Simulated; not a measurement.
# What other settings do to the phonons of ScF3 (Pm-3m)

Aim: a phonon run on ScF3 (Pm-3m) at the usual settings, then tests of other inputs against it.

Method: DFT LDA, scalar-relativistic, plane waves, PAW.

## (1) The starting structure

It takes space group Pm-3m (No. 221, cubic). The conventional cell has a = 3.973 Å, b = 3.973 Å, c = 3.973 Å, α = 90.00°, β = 90.00°, γ = 90.00°. Nearest to Sc lie 6 F at 1.99 Å. F has 2 Sc at 1.99 Å nearest. Farther neighbours and most contacts between anions are not listed.

## (2) Zone-centre response

The cell comes from relaxations at this level that are not shown. The zone centre is the only wavevector solved here; it holds the modes that light can see, as far as symmetry allows. The response to a homogeneous field gives the Born charges and the dielectric tensor, and its change with displacement the Raman tensors.

input.yaml

```yaml
crystal:
  lattice:
    - [3.9728884794, 0.0, 0.0]
    - [0.0, 3.9728884794, 0.0]
    - [0.0, 0.0, 3.9728884794]
  atoms:
    - { symbol: Sc, position: [0.0, 0.0, 0.0] }
    - { symbol: F, position: [0.5, 0.0, 0.0] }
    - { symbol: F, position: [0.0, 0.5, 0.0] }
    - { symbol: F, position: [0.0, 0.0, 0.5] }
kpoints:
  mp_grid: { grid: [8, 8, 8] }
hamiltonian:
  xc: lda
scf:
  occupations: { method: fixed }
output:
  eigenvalues: true
phonons:
  method: dfpt
  dielectric: true
  rigid_motions: translations
  raman: true
```

On the command line:

```sh
dft run input.yaml --threads 4 --pin off --max-ram 7168MiB --backend cpu --events-out ev --progress --plain --runs-dir out
```

Numbers of over 12 decimals in the logs are rounded to 6 here.

Log:

```text
Engine: dft, aarch64-unknown-linux-gnu
Pseudopotentials: kind: paw
Pseudopotential: Sc, paw, valence charge 11, recommended cutoff 420 eV (normal), Sc.paw
Pseudopotential: F, paw, valence charge 7, recommended cutoff 420 eV (normal), F.paw
Functional definition: SPW92
  exchange = slater_x
  correlation = pw_c
Crystal: 4 atoms, lattice volume = 62.707 Å³
Basis set: ecut = 420 eV, 1237 PW (Γ), exchange–correlation on 54×54×54 points (8 copies of the dense FFT grid, shifted against one another)
Bands: 20, of which v1, the nominal top of the filled ones, is band 16 counted from 1 (15 counted from 0)
Symmetry: 48 space group operations
k-points: 170 of 512 (irreducible under 2 space group operations, time reversal used)
Non-local potential: Sc, projectors of the file, l = 0: 3, l = 1: 2, l = 2: 3, l = 3: 1
Non-local potential: F, projectors of the file, l = 0: 2, l = 1: 2, l = 2: 1
PAW form: soft (Blöchl's): semilocal exchange-correlation on the pseudo side does not see the compensation charge
PAW frozen core: Sc, regenerated for the run's functional, and the local potential with it (the file was generated under x = pbe(κ = 0.804, μ = 0.219515), c = pbe(β = 0.066725))
PAW frozen core: F, regenerated for the run's functional, and the local potential with it (the file was generated under x = pbe(κ = 0.804, μ = 0.219515), c = pbe(β = 0.066725))
PAW one-centre angular grid: Sc, 590 points (default); XC on 64 Gauss nodes
PAW one-centre angular grid: F, 110 points (default); XC on 64 Gauss nodes
Initial density: superposition of atomic densities (neutral atoms: chi_scale 0, normalization atom), corrected by the library's trained network
Initial wavefunctions: pseudopotential atomic-orbital guess
Functional: x = slater, c = lda
SCF iter   1: F=—  HF=-4477.845860 eV  |F-HF|=—  |Δ(HF+E_count)|=         —  Δρ=1.84e-2  dr2=1.52e-1  ethr=1.77e-3  ⟨swp⟩=3.6  Hψ=14073  notcnv=0  defer=206
preconditioner: auto → Resta (q_TF=auto, 2.439 Å⁻¹)  ε∞=3.3  [insulator: Δε(μ)=6.054 eV  Ē_g=17.120 eV  n_scr=18 (ndim 8)  ℏωp=25.7 eV  f_vac=0.285  ε∞_Penn≈3.3]
SCF iter   2: F=—  HF=-4477.806455 eV  |F-HF|=—  |Δ(HF+E_count)|=   3.94e-2  Δρ=5.86e-3  dr2=8.32e-3  ethr=4.76e-4  ⟨swp⟩=2.0  Hψ=6665  notcnv=0  defer=273
SCF iter   3: F=—  HF=-4477.803993 eV  |F-HF|=—  |Δ(HF+E_count)|=   2.46e-3  Δρ=1.94e-3  dr2=1.28e-3  ethr=2.60e-5  ⟨swp⟩=2.0  Hψ=5326  notcnv=0  defer=290
SCF iter   4: F=—  HF=-4477.803607 eV  |F-HF|=—  |Δ(HF+E_count)|=   3.87e-4  Δρ=3.17e-4  dr2=4.82e-5  ethr=4.01e-6  ⟨swp⟩=2.6  Hψ=6227  notcnv=0  defer=319
SCF iter   5: F=—  HF=-4477.803603 eV  |F-HF|=—  |Δ(HF+E_count)|=   3.52e-6  Δρ=3.86e-5  dr2=1.26e-6  ethr=1.51e-7  ⟨swp⟩=2.0  Hψ=5077  notcnv=0  defer=18
SCF iter   6: F=—  HF=-4477.803605 eV  |F-HF|=—  |Δ(HF+E_count)|=   1.46e-6  Δρ=1.18e-5  dr2=1.15e-7  ethr=3.92e-9  ⟨swp⟩=2.4  Hψ=5213  notcnv=0  defer=8
SCF iter   7: F=—  HF=-4477.803605 eV  |F-HF|=—  |Δ(HF+E_count)|=   1.21e-7  Δρ=2.74e-6  dr2=5.62e-9  ethr=3.59e-10  ⟨swp⟩=2.4  Hψ=5777  notcnv=0  defer=8
SCF iter   8: F=-4477.803605 eV  HF=-4477.803605 eV  |F-HF|=6.55e-11  |Δ(HF+E_count)|=   1.67e-8  Δρ=3.82e-7  dr2=6.22e-11  ethr=1.00e-12  ⟨swp⟩=6.1  Hψ=20623  notcnv=0
SCF 1 converged in 8 iterations: F = -4477.803605 eV  dr2 = 6.22e-11
  greatest PAW one-centre occupation: 0.998 electrons in one spin orbital (limit 2), on the Sc atom at site 0 (counted from 0), in its partial waves of l = 0
DFPT response loops at Γ: preconditioner auto → none (the input reference at scf.mixing.eps_inf says where Resta's filter doesn't serve); β = 0.50; Broyden in place of MSR1
── the response to a field inside a basis, on 8×8×8 k-points: an SCF that follows is theirs, and a resumed run solves both again ──
Bands: 17, of which v1, the nominal top of the filled ones, is band 16 counted from 1 (15 counted from 0)
k-points: 20 of 512
Initial density: handed on by an earlier stage of this run
Initial wavefunctions: pseudopotential atomic-orbital guess (no wavefunctions were taken with the density)
Eigensolver: Dense (20 Hₖ)
SCF iter   1: F=—  HF=-4477.806210 eV  |F-HF|=—  |Δ(HF+E_count)|=         —  Δρ=8.29e-4  dr2=7.57e-5  ethr=1.00e-1
preconditioner: auto → Resta (q_TF=auto, 2.439 Å⁻¹)  ε∞=3.4  [insulator: Δε(μ)=6.459 eV  Ē_g=16.598 eV  n_scr=18 (ndim 8)  ℏωp=25.7 eV  f_vac=0.281  ε∞_Penn≈3.4]
SCF iter   2: F=—  HF=-4477.806177 eV  |F-HF|=—  |Δ(HF+E_count)|=   3.25e-5  Δρ=3.14e-4  dr2=2.22e-5  ethr=2.37e-7
SCF iter   3: F=—  HF=-4477.806171 eV  |F-HF|=—  |Δ(HF+E_count)|=   5.84e-6  Δρ=1.57e-4  dr2=2.66e-6  ethr=6.93e-8
SCF iter   4: F=—  HF=-4477.806170 eV  |F-HF|=—  |Δ(HF+E_count)|=   1.13e-6  Δρ=6.82e-6  dr2=2.90e-8  ethr=8.33e-9
SCF iter   5: F=—  HF=-4477.806170 eV  |F-HF|=—  |Δ(HF+E_count)|=   6.32e-9  Δρ=1.86e-6  dr2=3.70e-9  ethr=9.07e-11
SCF iter   6: F=—  HF=-4477.806170 eV  |F-HF|=—  |Δ(HF+E_count)|=  6.18e-10  Δρ=4.04e-7  dr2=1.61e-10  ethr=1.16e-11
SCF iter   7: F=-4477.806170 eV  HF=-4477.806170 eV  |F-HF|=1.64e-11  |Δ(HF+E_count)|=  1.96e-10  Δρ=1.01e-7  dr2=6.59e-12  ethr=1.00e-12
SCF 1 converged in 7 iterations: F = -4477.806170 eV  dr2 = 6.59e-12
DFPT response loops at Γ: mixed as the last ones told, above
DFPT response loops at Γ: mixed as the last ones told, above
DFPT response loops at Γ: mixed as the last ones told, above
SCF converged after 8 iterations
Free energy (F): -4477.803605 eV
Harris-Foulkes:  -4477.803605 eV  (|F-HF|=6.55e-11)
Internal energy: -4477.803605 eV  (E = F + TS)
E sigma→0 (E₀):  -4477.803605 eV
Fermi energy:    -0.378234 eV
--- Per-component energies (eV) ---
  E_band       = -389.211428
  E_kinetic    = 878.511452
  E_local      = -3346.646575  (includes V_loc(G=0)·N_el)
  E_nonlocal   = 307.732052
  E_hartree    = 1259.607111
  E_xc         = -338.016993
  E_vxc        = -432.650434  (∫ρ·V_xc dr)
  E_paw        = -1470.936588  (= ΣΔE_a)
  E_vpaw       = -315.378102  (= ΣTr[D̂ρ^β])
  E_aug_tail   = 0.006079  (compensation charges beyond the density's cutoff)
  E_ewald      = -1768.704822
  E_core_change = 0.644678  (= ΣΔE_core)
  E_smearing   = -0.000000  (= −TS)
  E_closure    = 0.000000  (closes the sum)
  Σ components = -4477.803605   (vs F -4477.803605, Δ=0.00e0)
--- Band table (eV; the first three rows and the last of 170) ---
  k-point 0: bands = [... 12 lower, -0.9946, -0.9203, -0.9203, -0.9203, 5.9848, 5.9848, 5.9848, 7.3323]
  k-point 1: bands = [... 12 lower, -1.0593, -1.0150, -0.9366, -0.9366, 5.9912, 6.1281, 6.1281, 7.5427]
  k-point 2: bands = [... 12 lower, -1.2550, -1.0623, -0.9409, -0.9409, 6.0070, 6.4721, 6.4721, 7.8973]
  k-point 169: bands = [... 12 lower, -2.7830, -0.3782, -0.3782, -0.3782, 7.7329, 7.7329, 7.7329, 10.7990]
--- Phonons (Γ-DFPT): 3 representative perturbations + reference, on 170 of 512 k-points (Σ response iterations 10) ---
  k mesh reduced under 2 symmetry operations, with k and −k counted as one. Each operation leaves every solved perturbation unchanged. A smaller set is not considered because the run solves the response to a homogeneous field
  ASR residual: 2.417e-4 → 0.000e0 eV/Å²; symmetrization residual: 2.952e-6 eV/Å²
  ASR residual per site (eV/Å²): 2.42e-4 2.12e-4 2.12e-4 2.12e-4
  Γ frequencies (cm⁻¹): 0.00 0.00 0.00 124.10 124.10 124.10 187.51 187.51 187.51 487.73 487.73 487.73
  ε∞ (high-frequency dielectric tensor):
        2.276556    -0.000000     0.000000
       -0.000000     2.276556     0.000000
        0.000000     0.000000     2.276556
  ε⁰ (static dielectric tensor: ions relaxed, cell fixed):
        7.952043    -0.000000     0.000000
       -0.000000     7.952043     0.000000
        0.000000     0.000000     7.952043
  ε⁰ − ε∞ (ionic part):
        5.675487    -0.000000     0.000000
       -0.000000     5.675487     0.000000
        0.000000     0.000000     5.675487
  softest optical mode at Γ: 124.10 cm⁻¹; the repairs (sum rule, projections) moved no ω² at Γ by more than (1.88 cm⁻¹)²
  Born effective charges Z* (e; rows j = field, columns β = displacement):
    site 0:
         3.97803   -0.00000    0.00000
        -0.00000    3.97803    0.00000
         0.00000   -0.00000    3.97803
    site 1:
        -2.69888    0.00000    0.00000
         0.00000   -0.63958    0.00000
         0.00000   -0.00000   -0.63958
    site 2:
        -0.63958   -0.00000    0.00000
         0.00000   -2.69888    0.00000
         0.00000   -0.00000   -0.63958
    site 3:
        -0.63958    0.00000    0.00000
        -0.00000   -0.63958    0.00000
         0.00000    0.00000   -2.69888
  Z* charge neutrality: 3.024e-5 e pre-enforcement
  k-mesh period / interband length: 31.8 Å / 1.09 Å = 29.05 at k = (0.0000, 0.0000, 0.0000), direct gap 6.905 eV — 14 or more, which is no proof of convergence
  Raman tensors (in the event stream and the table raman_tensors.tsv): an entry may err by 2.9e-4 Å², one of the second-order susceptibility by 4.2e-20 pm/V (basis, points and sum rule); their sum over the sites missed zero by 5.264e-21 Å² ahead of its enforcement
  optical modes at Γ without the LO–TO term, one row a degenerate level:
      ω (cm⁻¹)  modes    IR ((D/Å)²/amu)  static Raman (Å⁴/amu)  depolarisation
        124.10      3             0.0000                 0.0000               —
        187.51      3            11.3083                 0.0000               —
        487.73      3            42.5711                 0.0000               —
  optical modes at Γ + LO–TO along q̂ = [1.0000, 0.0000, 0.0000]:
      ω (cm⁻¹)  modes    IR ((D/Å)²/amu)  static Raman (Å⁴/amu)  depolarisation
        124.10      3             0.0000                 0.0000               —
        187.51      2             7.5389                 0.0000               —
        246.56      1             0.7237                 0.0000               —
        487.73      2            28.3808                 0.0000               —
        693.23      1            17.2361                 0.0000               —
  optical modes at Γ + LO–TO along q̂ = [0.0000, 1.0000, 0.0000]:
      ω (cm⁻¹)  modes    IR ((D/Å)²/amu)  static Raman (Å⁴/amu)  depolarisation
        124.10      3             0.0000                 0.0000               —
        187.51      2             7.5389                 0.0000               —
        246.56      1             0.7237                 0.0000               —
        487.73      2            28.3808                 0.0000               —
        693.23      1            17.2361                 0.0000               —
  optical modes at Γ + LO–TO along q̂ = [0.0000, 0.0000, 1.0000]:
      ω (cm⁻¹)  modes    IR ((D/Å)²/amu)  static Raman (Å⁴/amu)  depolarisation
        124.10      3             0.0000                 0.0000               —
        187.51      2             7.5389                 0.0000               —
        246.56      1             0.7237                 0.0000               —
        487.73      2            28.3808                 0.0000               —
        693.23      1            17.2361                 0.0000               —
```

The job ended after 3.9 min (4 threads of Arm Neoverse N1, shared host; peak memory 1 GiB; 11 min of CPU time).

In the SCF lines HF is the Harris–Foulkes energy and dr2 the Hartree energy of the density residual, in eV; the loop may stop once dr2 is under the threshold and the program's other checks hold. Hψ counts applications of the Hamiltonian.

Numbers from this step:

- gap on the k-mesh: 6.363 eV
- volume per atom: 15.68 Å³
- sum-rule residual before enforcement: 2.42e-4 eV/Å²
- miss of the charge sum rule: 3.02e-5 e
- point group: m-3m
- highest optical mode at the zone centre (no LO-TO term): 487.7 cm⁻¹
- lowest optical zone-centre mode: 124.1 cm⁻¹
- mean high-frequency dielectric constant: 2.277
- largest Born charge (third of the trace): 3.978 e
- mean static dielectric constant: 7.952
- top of the zone-centre spectrum with the field: 693.2 cm⁻¹

Without the LO-TO term. Patterns of degenerate modes are one choice out of their space. Modes at Γ, with each element's share of the kinetic energy:

```
mode  frequency (cm⁻¹)  symmetry  Sc %  F %
   1               0.0  acoustic    44   56
   2               0.0  acoustic    44   56
   3               0.0  acoustic    44   56
   4             124.1       T2u     0  100
   5             124.1       T2u     0  100
   6             124.1       T2u     0  100
   7             187.5       T1u    36   64
   8             187.5       T1u    36   64
   9             187.5       T1u    36   64
  10             487.7       T1u    20   80
  11             487.7       T1u    20   80
  12             487.7       T1u    20   80
```

Displacements in mode 6 (124.1 cm⁻¹), the largest set to 1:
```
Sc1  0.00  0.00  0.00
F2   0.00 -1.00  0.04
F3  -0.06  0.00 -0.04
F4   0.06  1.00  0.00
```

Displacements in mode 11 (487.7 cm⁻¹), the largest set to 1:
```
Sc1  0.00 -0.33  0.00
F2   0.00 -0.11  0.00
F3   0.00  1.00  0.00
F4   0.00 -0.11  0.01
```

Before it was imposed, the acoustic sum rule was missed by 2.4e-4 eV/Å² and the charge sum rule by 3.0e-5 e. Small misses are needed for a sound result but don't prove that mesh and cutoff are converged. The lowest optical mode is real, 124 cm⁻¹.

## (3) Test: a path without a q mesh

The change under test: a path without a q mesh. Against the base run the input also has no field response, no Raman tensors and a cap on SCF iterations.

Edit input.yaml of step 2 so:

```diff
@@ -16,2 +16,3 @@
   occupations: { method: fixed }
+  max_iter: 100
 output:
@@ -20,4 +21,2 @@
   method: dfpt
-  dielectric: true
-  rigid_motions: translations
-  raman: true
+  qpath: { path: [[0, 0, 0], [0.5, 0, 0]], npoints: 10 }
```

Log:

```text
Error: invalid value for `phonons.qpath`: set with method: dfpt but no qmesh — the dispersion is interpolated from the force constants that qmesh's solves give; without qmesh the run has at most the zone centre's force constants, and it interpolates nothing from them; set qmesh ([4, 4, 4], say), the mesh of wave vectors that is solved, alongside qpath
```

Run time: 0.04 s. Hardware: 4 threads; peak memory 0.031 GiB.

The program refused the input before any cycle.

The program's message: “Error: invalid value for `phonons.qpath`: set with method: dfpt but no qmesh — the dispersion is interpolated from the force constants that qmesh's solves give; without qmesh the run has at most the z …”

The fault put into the input: a path without a q mesh.

## (4) Test: spin polarisation on

The change under test: spin polarisation on. A non-magnetic cell should fall back to the same result. Against the base run the input also has no field response, no Raman tensors and Gaussian smearing of 0.05 eV.

input.yaml

```yaml
crystal:
  lattice:
    - [3.9728884794, 0.0, 0.0]
    - [0.0, 3.9728884794, 0.0]
    - [0.0, 0.0, 3.9728884794]
  atoms:
    - { symbol: Sc, position: [0.0, 0.0, 0.0], spin: 1.0 }
    - { symbol: F, position: [0.5, 0.0, 0.0] }
    - { symbol: F, position: [0.0, 0.5, 0.0] }
    - { symbol: F, position: [0.0, 0.0, 0.5] }
kpoints:
  mp_grid: { grid: [8, 8, 8] }
hamiltonian:
  xc: lda
scf:
  occupations: { method: gaussian, width: 0.05 }
output:
  eigenvalues: true
  populations: true
magnetization:
  spin_polarized: true
phonons:
  method: dfpt
```

Log:

```text
zone centre: on kpoints.mp_grid the ground state, and the responses unless they are solved on pairs of k-points, stand on 125 of the mesh's 512 k-points, reduced under 8 symmetry operations, with k and −k counted as one. Each operation leaves every solved displacement unchanged or reverses it
[...]
Crystal: 4 atoms, lattice volume = 62.707 Å³
Basis set: ecut = 420 eV, 1237 PW (Γ), exchange–correlation on 54×54×54 points (8 copies of the dense FFT grid, shifted against one another)
Bands: 21, of which v1, the nominal top of the filled ones, is band 16 counted from 1 (15 counted from 0)
Symmetry: 48 space group operations
[...]
k-points: 35 of 512
[...]
Starting moments: Σ|m| = 1 μB on 1 of 4 sites
[...]
SCF 1 converged in 10 iterations: F = -4477.803605 eV  dr2 = 1.07e-10
[...]
Bands: 20, of which v1, the nominal top of the filled ones, is band 16 counted from 1 (15 counted from 0)
k-points: 125 of 512 (irreducible under 8 space group operations)
[...]
Stability of the state it starts from, as read at its close in the collinear treatment: not read negative (Ritz values of 1 − χ₀K, real part plus size of imaginary part, from 0.96 to 1.0, by its mixing steps under the symmetry group of the SCF that read it); its run was given moments
iter 1 solved again at ethr=1.84e-7 eV; its pass at ethr=3.10e-3 eV (dr2=5.90e-5 eV) is discarded
SCF iter   1: F=—  HF=-4477.803604 eV  |F-HF|=—  |Δ(HF+E_count)|=         —  Δρ=3.48e-7 (↑3.48e-7 ↓3.48e-7)  dr2=1.34e-10  dr2_m=0.00e0  M=0.000 μB ∫|m|=0.000 μB  β_m=0.30  ethr=1.84e-7  ⟨swp⟩=3.0  Hψ=16743  notcnv=0
eigensolver tolerance schedule: the retry pair's looser diagonalisation over-reported the residual by 440973.78 of it (diagonalisation noise at an unbounded share of the residual, at the tolerance the schedule requests for it); recorded, not acted on — ethr = c·dr2/N_el stays at c = 1.0e-1
[...]
spin=Collinear: Resta preconditioning applied to the charge; magnetization (m = ρ↑ − ρ↓) channel mixes plain (no charge-response kernel on spin).
SCF iter   2: F=—  HF=-4477.803605 eV  |F-HF|=—  |Δ(HF+E_count)|=   4.80e-7  Δρ=1.86e-7 (↑1.86e-7 ↓1.86e-7)  dr2=8.56e-11  dr2_m=0.00e0  M=0.000 μB ∫|m|=0.000 μB  β_m=0.34  ethr=1.00e-12  ⟨swp⟩=3.3  Hψ=6382  notcnv=0
[...]
SCF iter   4: F=-4477.803605 eV  HF=-4477.803605 eV  |F-HF|=4.55e-12  |Δ(HF+E_count)|=  4.27e-11  Δρ=4.07e-8 (↑4.07e-8 ↓4.07e-8)  dr2=4.13e-12  dr2_m=0.00e0  M=0.000 μB ∫|m|=0.000 μB  ethr=1.00e-12  ⟨swp⟩=4.0  Hψ=9986  notcnv=0
SCF 2 converged in 4 iterations: F = -4477.803605 eV  dr2 = 4.13e-12
[...]
SCF converged after 4 iterations
Magnetization: 0.0000 μB (16.0000 up, 16.0000 down)
Absolute magnetization: 0.0000 μB (∫|ρ↑−ρ↓|)
[...]
Per-site moments (μB) at R_I (Å): [(0.0, 0.819408), (0.0, 0.819408), (0.0, 0.819408), (0.0, 0.819408)]
Free energy (F): -4477.803605 eV
[...]
Internal energy: -4477.803605 eV  (E = F + TS)
E sigma→0 (E₀):  -4477.803605 eV
Fermi energy:    2.803289 eV
[...]
--- Band table (eV; the first three rows and the last of 250) ---
  k-point 0 ↑: bands = [... 12 lower, -0.9946, -0.9203, -0.9203, -0.9203, 5.9848, 5.9848, 5.9848, 7.3323]
  k-point 1 ↑: bands = [... 12 lower, -1.0593, -1.0150, -0.9366, -0.9366, 5.9912, 6.1281, 6.1281, 7.5427]
  k-point 2 ↑: bands = [... 12 lower, -1.2550, -1.0623, -0.9409, -0.9409, 6.0070, 6.4721, 6.4721, 7.8973]
  k-point 124 ↓: bands = [... 12 lower, -2.7830, -0.3782, -0.3782, -0.3782, 7.7329, 7.7329, 7.7329, 10.7990]
[...]
ASR residual: 2.570e-5 → 0.000e0 eV/Å²; symmetrization residual: 3.749e-6 eV/Å²
  ASR residual per site (eV/Å²): 2.57e-5 1.02e-5 1.02e-5 1.02e-5
[...]
non-analytic LO–TO correction: not included (Born effective charges unavailable; polar crystals: no LO–TO splitting at Γ)
--- Löwdin populations: 4 sites ---
  site symbol       q [e]    m [muB]
     0     Sc      9.6219     0.0000
     1      F      7.4353     0.0000
     2      F      7.4353     0.0000
     3      F      7.4353     0.0000
  spilling = 0.002253 (of n_electrons = 32.000000)
```

It took 67 s on 4 threads; peak memory 0.99 GiB; 3.4 min of CPU time.

Numbers from this step:

```
gap by spin                          : 6.363, 6.363 eV
sum-rule residual before enforcement : 2.57e-5 eV/Å²
```

Without the LO-TO term. Patterns of degenerate modes are one choice out of their space. The modes at Γ (shares of kinetic energy by element, %):

(Unchanged from step 2.)

With spin polarisation on the modes at Γ move by less than 0.1 cm⁻¹.

(Part 1 of 2 ends here.)

[Logs are printed without paths, hosts, clocks, repeated set-up lines and the standing remarks that a program may print on its own settings, such as how far it seeks lower states.]

[Hosts, paths, dates, database ids (printed as entryN), source tags and the programs' standing remarks are cut or masked in the printed files.]
